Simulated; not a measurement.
## RbCo2Se2: which magnetic order is lowest

Wanted: the moments of RbCo2Se2 and the energy of each order that was tried.

Main program and level: unnamed code; PBEsol with U = 3.5 eV on Co d; plane-wave spin-polarised DFT, collinear, default PAW files, self-consistent single point.

Report form: the programs' logs are mostly left out.

In doubt: warnings of the run leave room for a lower electronic state (step 5), so energies may not be the lowest and differences between runs may mislead.

## Step 1: The starting structure

Symmetry: I4/mmm, No. 139, tetragonal system. Conventional cell: a = 3.917 Å, b = 3.917 Å, c = 13.952 Å, α = 90.00°, β = 90.00°, γ = 90.00°. Nearest to Rb lie 8 Se at 3.52 Å and 4 Rb at 3.92 Å. Co has 4 Se at 2.36 Å nearest. Nearest to Se lie 4 Co at 2.36 Å and 4 Rb at 3.52 Å. Farther neighbours and most contacts between anions are not listed.

## Step 2: Order 1, typed as ferro ++

The first start has every moment pointing the same way.

Input file input.yaml:

```yaml
crystal:
  lattice:
    - [-1.958715, 1.958715, 6.976112]
    - [1.958715, -1.958715, 6.976112]
    - [1.958715, 1.958715, -6.976112]
  atoms:
    - { symbol: Rb, position: [0.0, 0.0, 0.0] }
    - { symbol: Co, position: [0.75, 0.25, 0.5], spin: 3.0 }
    - { symbol: Co, position: [0.25, 0.75, 0.5], spin: 3.0 }
    - { symbol: Se, position: [0.344085, 0.344085, 0.0] }
    - { symbol: Se, position: [0.655915, 0.655915, 0.0] }
magnetization:
  spin_polarized: true
kpoints:
  mp_grid: { grid: [8, 8, 8] }
hamiltonian:
  xc: pbesol
  hubbard: { sites: [{ species: Co, l: d, u_eff: 3.5 }] }
scf:
  occupations: { method: fermi_dirac, width: 0.1 }
checkpoint:
  write: ground.run
  compress: false
  write_wavefunctions: false
  write_every: 100000
```

Command:

```sh
$ dft run input.yaml --threads 8 --pin off --max-ram 15360MiB --backend cpu --events-out ev --progress --plain --runs-dir out
```

Elapsed: 6.3 min, on 8 threads of Arm Neoverse V2, shared host; peak memory 7 GiB.

Site moment by atom:

```tsv
atom	site moment (μB)
Rb1	0.02
Co2	1.93
Co3	1.97
Se4	0.09
Se5	0.07
```

The run ends ferromagnetic, with moments up to 1.97 μB.

## Step 3: Run 2 (antiferro +−)

Opposed moments come next; the k mesh has the same density, so that energies compare.

The shells start from the occupation matrices of the lowest run so far, in the hope that the orders share one orbital state.

Input file input.yaml:

```yaml
crystal:
  lattice:
    - [-1.958715, 1.958715, 6.976112]
    - [1.958715, -1.958715, 6.976112]
    - [1.958715, 1.958715, -6.976112]
  atoms:
    - { symbol: Rb, position: [0.0, 0.0, 0.0] }
    - { symbol: Co, position: [0.75, 0.25, 0.5], spin: 3.0 }
    - { symbol: Co, position: [0.25, 0.75, 0.5], spin: -3.0 }
    - { symbol: Se, position: [0.344085, 0.344085, 0.0] }
    - { symbol: Se, position: [0.655915, 0.655915, 0.0] }
magnetization:
  spin_polarized: true
kpoints:
  mp_grid: { grid: [8, 8, 8] }
hamiltonian:
  xc: pbesol
  hubbard:
    occupation_matrices:
      a1_more:
        matrix:
          - [0.9845, -0.0016, -0.0003, -0.0004, 0.0007]
          - [-0.0016, 0.9622, 0.0018, 0.0036, -0.0016]
          - [-0.0003, 0.0018, 0.9723, -0.0038, -0.0022]
          - [-0.0004, 0.0036, -0.0038, 0.977, -0.0016]
          - [0.0007, -0.0016, -0.0022, -0.0016, 0.9849]
      a1_less:
        matrix:
          - [0.9035, 0.1001, 0.0332, 0.0752, -0.0782]
          - [0.1001, 0.5516, -0.0825, -0.2223, 0.1708]
          - [0.0332, -0.0825, 0.266, 0.2128, 0.186]
          - [0.0752, -0.2223, 0.2128, 0.4696, 0.166]
          - [-0.0782, 0.1708, 0.186, 0.166, 0.7186]
      a2_more:
        matrix:
          - [0.9857, -0.0003, 0.002, -0.0016, -0.0008]
          - [-0.0003, 0.9626, -0.0007, 0.0, 0.0018]
          - [0.002, -0.0007, 0.9742, -0.0017, 0.0013]
          - [-0.0016, 0.0, -0.0017, 0.9801, 0.002]
          - [-0.0008, 0.0018, 0.0013, 0.002, 0.9853]
      a2_less:
        matrix:
          - [0.8193, 0.0453, -0.1372, 0.2288, 0.0859]
          - [0.0453, 0.7453, 0.067, 0.0329, -0.0475]
          - [-0.1372, 0.067, 0.1951, 0.0202, -0.1013]
          - [0.2288, 0.0329, 0.0202, 0.3315, -0.2373]
          - [0.0859, -0.0475, -0.1013, -0.2373, 0.7893]
    sites:
      - { site: 1, l: d, u_eff: 3.5, starting_ns: [{ spin: up, occupation_matrix: a1_more }, { spin: down, occupation_matrix: a1_less }] }
      - { site: 2, l: d, u_eff: 3.5, starting_ns: [{ spin: up, occupation_matrix: a2_less }, { spin: down, occupation_matrix: a2_more }] }
scf:
  occupations: { method: fermi_dirac, width: 0.1 }
  lower_state_search: "off"
checkpoint:
  write: ground.run
  compress: false
  write_wavefunctions: false
  write_every: 100000
```

Run time: 2.9 min. Hardware: 8 threads; peak memory 2.3 GiB; 23 min of CPU time.

Site moment by atom:

```tsv
atom	site moment (μB)
Rb1	0.00
Co2	1.84
Co3	-1.84
Se4	-0.03
Se5	0.03
```

The program warns that the typed orbital occupations were not kept in this run.

The run ends antiferromagnetic, with moments up to 1.84 μB, 18.7 meV an atom below the first run in free energy.

## Step 4: Order 3, typed as antiferro q=(0,1/2,0) +−+−

Wavevectors q are in fractions of the reciprocal vectors of the first cell as typed.

To compare like with like, the orbital state of the lowest run so far is carried over.

This order needs a doubled cell of 10 atoms.

Input file input.yaml:

```yaml
crystal:
  lattice:
    - [-1.958715, 1.958715, 6.976112]
    - [3.91743, -3.91743, 13.952224]
    - [1.958715, 1.958715, -6.976112]
  atoms:
    - { symbol: Rb, position: [0.0, 0.0, 0.0] }
    - { symbol: Rb, position: [0.0, 0.5, 0.0] }
    - { symbol: Co, position: [0.75, 0.125, 0.5], spin: 3.0 }
    - { symbol: Co, position: [0.75, 0.625, 0.5], spin: -3.0 }
    - { symbol: Co, position: [0.25, 0.375, 0.5], spin: 3.0 }
    - { symbol: Co, position: [0.25, 0.875, 0.5], spin: -3.0 }
    - { symbol: Se, position: [0.344085, 0.1720425, 0.0] }
    - { symbol: Se, position: [0.344085, 0.6720425, 0.0] }
    - { symbol: Se, position: [0.655915, 0.3279575, 0.0] }
    - { symbol: Se, position: [0.655915, 0.8279575, 0.0] }
magnetization:
  spin_polarized: true
kpoints:
  mp_grid: { grid: [8, 4, 8] }
hamiltonian:
  xc: pbesol
  hubbard:
    occupation_matrices:
      a1_more:
        matrix:
          - [0.9802, 0.0, 0.0, -0.0031, 0.0]
          - [0.0, 0.9526, 0.0, 0.0, 0.0]
          - [0.0, 0.0, 0.9789, 0.0, 0.0]
          - [-0.0031, 0.0, 0.0, 0.9758, 0.0]
          - [0.0, 0.0, 0.0, 0.0, 0.9698]
      a1_less:
        matrix:
          - [0.8998, 0.0, 0.0005, 0.2054, -0.0001]
          - [0.0, 0.7325, -0.0003, 0.0, 0.0]
          - [0.0005, -0.0003, 0.1414, 0.0002, 0.0001]
          - [0.2054, 0.0, 0.0002, 0.204, 0.0005]
          - [-0.0001, 0.0, 0.0001, 0.0005, 0.9659]
      a2_more:
        matrix:
          - [0.9802, 0.0, 0.0, -0.0031, 0.0]
          - [0.0, 0.9526, 0.0, 0.0, 0.0]
          - [0.0, 0.0, 0.9789, 0.0, 0.0]
          - [-0.0031, 0.0, 0.0, 0.9758, 0.0]
          - [0.0, 0.0, 0.0, 0.0, 0.9698]
      a2_less:
        matrix:
          - [0.8998, -0.0002, -0.0004, 0.2054, 0.0003]
          - [-0.0002, 0.7325, 0.0003, 0.0008, 0.0]
          - [-0.0004, 0.0003, 0.1414, -0.0001, -0.0006]
          - [0.2054, 0.0008, -0.0001, 0.204, -0.0011]
          - [0.0003, 0.0, -0.0006, -0.0011, 0.9659]
    sites:
      - { site: 2, l: d, u_eff: 3.5, starting_ns: [{ spin: up, occupation_matrix: a1_more }, { spin: down, occupation_matrix: a1_less }] }
      - { site: 3, l: d, u_eff: 3.5, starting_ns: [{ spin: up, occupation_matrix: a1_less }, { spin: down, occupation_matrix: a1_more }] }
      - { site: 4, l: d, u_eff: 3.5, starting_ns: [{ spin: up, occupation_matrix: a2_more }, { spin: down, occupation_matrix: a2_less }] }
      - { site: 5, l: d, u_eff: 3.5, starting_ns: [{ spin: up, occupation_matrix: a2_less }, { spin: down, occupation_matrix: a2_more }] }
scf:
  occupations: { method: fermi_dirac, width: 0.1 }
  lower_state_search: "off"
checkpoint:
  write: ground.run
  compress: false
  write_wavefunctions: false
  write_every: 100000
```

The job ended after 88 s (8 threads; peak memory 3.9 GiB).

Site moment by atom:

```tsv
atom	site moment (μB)
Rb1	0.00
Rb2	0.00
Co3	1.89
Co4	-1.89
Co5	1.89
Co6	-1.89
Se7	0.05
Se8	-0.05
Se9	0.05
Se10	-0.05
```

The run ends antiferromagnetic, with moments up to 1.89 μB, 11.1 meV an atom below the first run in free energy.

## Step 5: Order 4, typed as antiferro q=(0,0,1/2) +−+−

A self-consistent run from these starting moments shows which magnetic state they lead to.

The shells start from the occupation matrices of the lowest run so far, in the hope that the orders share one orbital state.

This order needs a doubled cell of 10 atoms.

This run holds the same structure in another cell (b 15.012 → 7.506 Å, c 7.506 → 15.012 Å).

input.yaml, the sections that differ from step 4:

```yaml
crystal:
  lattice:
    - [-1.958715, 1.958715, 6.976112]
    - [1.958715, -1.958715, 6.976112]
    - [3.91743, 3.91743, -13.952224]
  atoms:
    - { symbol: Rb, position: [0.0, 0.0, 0.0] }
    - { symbol: Rb, position: [0.0, 0.0, 0.5] }
    - { symbol: Co, position: [0.75, 0.25, 0.25], spin: 3.0 }
    - { symbol: Co, position: [0.75, 0.25, 0.75], spin: -3.0 }
    - { symbol: Co, position: [0.25, 0.75, 0.25], spin: 3.0 }
    - { symbol: Co, position: [0.25, 0.75, 0.75], spin: -3.0 }
    - { symbol: Se, position: [0.344085, 0.344085, 0.0] }
    - { symbol: Se, position: [0.344085, 0.344085, 0.5] }
    - { symbol: Se, position: [0.655915, 0.655915, 0.0] }
    - { symbol: Se, position: [0.655915, 0.655915, 0.5] }
kpoints:
  mp_grid: { grid: [8, 8, 4] }
# magnetization, hamiltonian, scf, checkpoint: as in step 4
```

Wall time 2 min (8 threads); peak memory 3.9 GiB.

The run ends antiferromagnetic, with moments up to 1.82 μB, 25.8 meV an atom below the first run in free energy.

## Step 6: Order 5, typed as antiferro +−

An open shell under U can end in several orbital states, so this order is run again from the occupation matrices of the lowest run so far.

Input file input.yaml:

```yaml
crystal:
  lattice:
    - [-1.958715, 1.958715, 6.976112]
    - [1.958715, -1.958715, 6.976112]
    - [1.958715, 1.958715, -6.976112]
  atoms:
    - { symbol: Rb, position: [0.0, 0.0, 0.0] }
    - { symbol: Co, position: [0.75, 0.25, 0.5], spin: 3.0 }
    - { symbol: Co, position: [0.25, 0.75, 0.5], spin: -3.0 }
    - { symbol: Se, position: [0.344085, 0.344085, 0.0] }
    - { symbol: Se, position: [0.655915, 0.655915, 0.0] }
magnetization:
  spin_polarized: true
kpoints:
  mp_grid: { grid: [8, 8, 8] }
hamiltonian:
  xc: pbesol
  hubbard:
    occupation_matrices:
      a1_more:
        matrix:
          - [0.9775, 0.0, 0.0, -0.0038, 0.0022]
          - [0.0, 0.9508, -0.0018, 0.0, 0.0]
          - [0.0, -0.0018, 0.974, 0.0, 0.0]
          - [-0.0038, 0.0, 0.0, 0.975, 0.0056]
          - [0.0022, 0.0, 0.0, 0.0056, 0.9724]
      a1_less:
        matrix:
          - [0.8749, -0.0001, 0.0002, 0.2204, 0.0912]
          - [-0.0001, 0.7279, 0.1213, -0.0001, -0.0001]
          - [0.0002, 0.1213, 0.1769, 0.0, 0.0001]
          - [0.2204, -0.0001, 0.0, 0.3545, -0.2763]
          - [0.0912, -0.0001, 0.0001, -0.2763, 0.8213]
      a2_more:
        matrix:
          - [0.9775, 0.0, 0.0, -0.0038, 0.0022]
          - [0.0, 0.951, -0.0018, 0.0, 0.0]
          - [0.0, -0.0018, 0.9741, 0.0, 0.0]
          - [-0.0038, 0.0, 0.0, 0.975, 0.0056]
          - [0.0022, 0.0, 0.0, 0.0056, 0.9724]
      a2_less:
        matrix:
          - [0.8758, -0.0001, 0.0001, 0.2193, 0.0912]
          - [-0.0001, 0.7261, 0.1214, 0.0001, 0.0001]
          - [0.0001, 0.1214, 0.1772, 0.0001, -0.0001]
          - [0.2193, 0.0001, 0.0001, 0.3549, -0.2771]
          - [0.0912, 0.0001, -0.0001, -0.2771, 0.8206]
    sites:
      - { site: 1, l: d, u_eff: 3.5, starting_ns: [{ spin: up, occupation_matrix: a1_more }, { spin: down, occupation_matrix: a1_less }] }
      - { site: 2, l: d, u_eff: 3.5, starting_ns: [{ spin: up, occupation_matrix: a2_less }, { spin: down, occupation_matrix: a2_more }] }
scf:
  occupations: { method: fermi_dirac, width: 0.1 }
  lower_state_search: "off"
checkpoint:
  write: ground.run
  compress: false
  write_wavefunctions: false
  write_every: 100000
```

The job ended after 100 s (8 threads; peak memory 2.3 GiB; 13 min of CPU time).

The program warns that the typed orbital occupations were not kept in this run.

The run ends antiferromagnetic, with moments up to 1.84 μB, 18.7 meV an atom below the first run in free energy.

It ends on the same state as the earlier run of this order.

## Step 7: Order 6, typed as antiferro q=(0,1/2,0) +−+−

An open shell under U can end in several orbital states, so this order is run again from the occupation matrices of the lowest run so far.

Edit input.yaml of step 6 so:

```diff
@@ -3,3 +3,3 @@
     - [-1.958715, 1.958715, 6.976112]
-    - [1.958715, -1.958715, 6.976112]
+    - [3.91743, -3.91743, 13.952224]
     - [1.958715, 1.958715, -6.976112]
@@ -7,6 +7,11 @@
     - { symbol: Rb, position: [0.0, 0.0, 0.0] }
-    - { symbol: Co, position: [0.75, 0.25, 0.5], spin: 3.0 }
-    - { symbol: Co, position: [0.25, 0.75, 0.5], spin: -3.0 }
-    - { symbol: Se, position: [0.344085, 0.344085, 0.0] }
-    - { symbol: Se, position: [0.655915, 0.655915, 0.0] }
+    - { symbol: Rb, position: [0.0, 0.5, 0.0] }
+    - { symbol: Co, position: [0.75, 0.125, 0.5], spin: 3.0 }
+    - { symbol: Co, position: [0.75, 0.625, 0.5], spin: -3.0 }
+    - { symbol: Co, position: [0.25, 0.375, 0.5], spin: 3.0 }
+    - { symbol: Co, position: [0.25, 0.875, 0.5], spin: -3.0 }
+    - { symbol: Se, position: [0.344085, 0.1720425, 0.0] }
+    - { symbol: Se, position: [0.344085, 0.6720425, 0.0] }
+    - { symbol: Se, position: [0.655915, 0.3279575, 0.0] }
+    - { symbol: Se, position: [0.655915, 0.8279575, 0.0] }
 magnetization:
@@ -14,3 +19,3 @@
 kpoints:
-  mp_grid: { grid: [8, 8, 8] }
+  mp_grid: { grid: [8, 4, 8] }
 hamiltonian:
@@ -48,4 +53,6 @@
     sites:
-      - { site: 1, l: d, u_eff: 3.5, starting_ns: [{ spin: up, occupation_matrix: a1_more }, { spin: down, occupation_matrix: a1_less }] }
-      - { site: 2, l: d, u_eff: 3.5, starting_ns: [{ spin: up, occupation_matrix: a2_less }, { spin: down, occupation_matrix: a2_more }] }
+      - { site: 2, l: d, u_eff: 3.5, starting_ns: [{ spin: up, occupation_matrix: a1_more }, { spin: down, occupation_matrix: a1_less }] }
+      - { site: 3, l: d, u_eff: 3.5, starting_ns: [{ spin: up, occupation_matrix: a1_less }, { spin: down, occupation_matrix: a1_more }] }
+      - { site: 4, l: d, u_eff: 3.5, starting_ns: [{ spin: up, occupation_matrix: a2_more }, { spin: down, occupation_matrix: a2_less }] }
+      - { site: 5, l: d, u_eff: 3.5, starting_ns: [{ spin: up, occupation_matrix: a2_less }, { spin: down, occupation_matrix: a2_more }] }
 scf:
```

The job ended after 2.3 min (8 threads; peak memory 3.9 GiB).

The program warns that the typed orbital occupations were not kept in this run.

The run ends antiferromagnetic, with moments up to 1.89 μB, 11.1 meV an atom below the first run in free energy.

It ends on the same state as the earlier run of this order.

## Step 8: Start 7: ferro ++

The same order again, its shells started from the orbital state of the lowest run.

Input file input.yaml:

```yaml
crystal:
  lattice:
    - [-1.958715, 1.958715, 6.976112]
    - [1.958715, -1.958715, 6.976112]
    - [1.958715, 1.958715, -6.976112]
  atoms:
    - { symbol: Rb, position: [0.0, 0.0, 0.0] }
    - { symbol: Co, position: [0.75, 0.25, 0.5], spin: 3.0 }
    - { symbol: Co, position: [0.25, 0.75, 0.5], spin: 3.0 }
    - { symbol: Se, position: [0.344085, 0.344085, 0.0] }
    - { symbol: Se, position: [0.655915, 0.655915, 0.0] }
magnetization:
  spin_polarized: true
kpoints:
  mp_grid: { grid: [8, 8, 8] }
hamiltonian:
  xc: pbesol
  hubbard:
    occupation_matrices:
      a1_more:
        matrix:
          - [0.9775, 0.0, 0.0, -0.0038, 0.0022]
          - [0.0, 0.9508, -0.0018, 0.0, 0.0]
          - [0.0, -0.0018, 0.974, 0.0, 0.0]
          - [-0.0038, 0.0, 0.0, 0.975, 0.0056]
          - [0.0022, 0.0, 0.0, 0.0056, 0.9724]
      a1_less:
        matrix:
          - [0.8749, -0.0001, 0.0002, 0.2204, 0.0912]
          - [-0.0001, 0.7279, 0.1213, -0.0001, -0.0001]
          - [0.0002, 0.1213, 0.1769, 0.0, 0.0001]
          - [0.2204, -0.0001, 0.0, 0.3545, -0.2763]
          - [0.0912, -0.0001, 0.0001, -0.2763, 0.8213]
      a2_more:
        matrix:
          - [0.9775, 0.0, 0.0, -0.0038, 0.0022]
          - [0.0, 0.951, -0.0018, 0.0, 0.0]
          - [0.0, -0.0018, 0.9741, 0.0, 0.0]
          - [-0.0038, 0.0, 0.0, 0.975, 0.0056]
          - [0.0022, 0.0, 0.0, 0.0056, 0.9724]
      a2_less:
        matrix:
          - [0.8758, -0.0001, 0.0001, 0.2193, 0.0912]
          - [-0.0001, 0.7261, 0.1214, 0.0001, 0.0001]
          - [0.0001, 0.1214, 0.1772, 0.0001, -0.0001]
          - [0.2193, 0.0001, 0.0001, 0.3549, -0.2771]
          - [0.0912, 0.0001, -0.0001, -0.2771, 0.8206]
    sites:
      - { site: 1, l: d, u_eff: 3.5, starting_ns: [{ spin: up, occupation_matrix: a1_more }, { spin: down, occupation_matrix: a1_less }] }
      - { site: 2, l: d, u_eff: 3.5, starting_ns: [{ spin: up, occupation_matrix: a2_more }, { spin: down, occupation_matrix: a2_less }] }
scf:
  occupations: { method: fermi_dirac, width: 0.1 }
  lower_state_search: "off"
checkpoint:
  write: ground.run
  compress: false
  write_wavefunctions: false
  write_every: 100000
```

The job ended after 82 s (8 threads; peak memory 2.2 GiB; 11 min of CPU time).

The program warns that the typed orbital occupations were not kept in this run.

The run ends ferromagnetic, with moments up to 1.96 μB, 0.442 meV an atom above the first run in free energy.

It lies 0.442 meV an atom above the earlier run of this order.

## Step 9: Ranking

Lowest of the starts tried; no proof of the ground state. Ranking, by row:

```tsv
typed order	final state	order kept	energy over the lowest (meV an atom)	energy (meV a magnetic atom)	largest moment (μB)	net moment (μB a cell)	atoms
antiferro q=(0,0,1/2) +-+-	antiferromagnetic	yes	0	0	1.825	0	10
antiferro +-	antiferromagnetic	yes	7.123	17.81	1.844	0	5
antiferro q=(0,1/2,0) +-+-	antiferromagnetic	yes	14.79	36.97	1.887	0	10
ferro ++	ferromagnetic	yes	25.84	64.6	1.97	4.512	5
```

## Step 10: Outcome

```json
{"lowest state found": "antiferromagnetic (typed antiferro q=(0,0,1/2) +−+−)", "largest site moment in that state": "1.82 μB", "net moment a cell in that state": "0 μB", "next state": "antiferromagnetic, 17.8 meV a magnetic atom higher"}
```

Of the runs that finished, the antiferromagnetic state from the start «antiferro q=(0,0,1/2) +−+−» lies lowest, with moments up to 1.82 μB, 18 meV a magnetic atom below the next, another antiferromagnetic state. Some runs did not keep the orbital occupations they were started from; how far that moves their energies was not tested.

What this leaves open: Only free energies at a smearing of 0.1 eV are compared; with states at the Fermi level the differences shift at zero width. Only 4 distinct end states were reached, which is no proof of the ground state: further patterns and wavevectors are not in the ranking. The cell is a computed entry of a database, at its computed volume; whether it is the phase that this substance takes at low temperature was not checked, so the results belong to this structure alone. The program's own search for lower states was off in the run that this rests on. This state has no gap, for one spin at least. Whether the real crystal is a metal was not checked: correlation or a distortion that this level or cell lacks can open a gap in such compounds, and a U can create order in a metal.

[Logs and program files are shortened in this print: banners, set-up blocks, solver, clock and traceback lines can be left out without a mark of their own.]

[Logs are printed without paths, hosts, clocks, repeated set-up lines and the standing remarks that a program may print on its own settings, such as how far it seeks lower states.]

[Hosts, paths, dates, database ids (printed as entryN), source tags and the programs' standing remarks are cut or masked in the printed files.]

[Where a cell is said to come from a database of computed structures, the database is the Materials Project.]
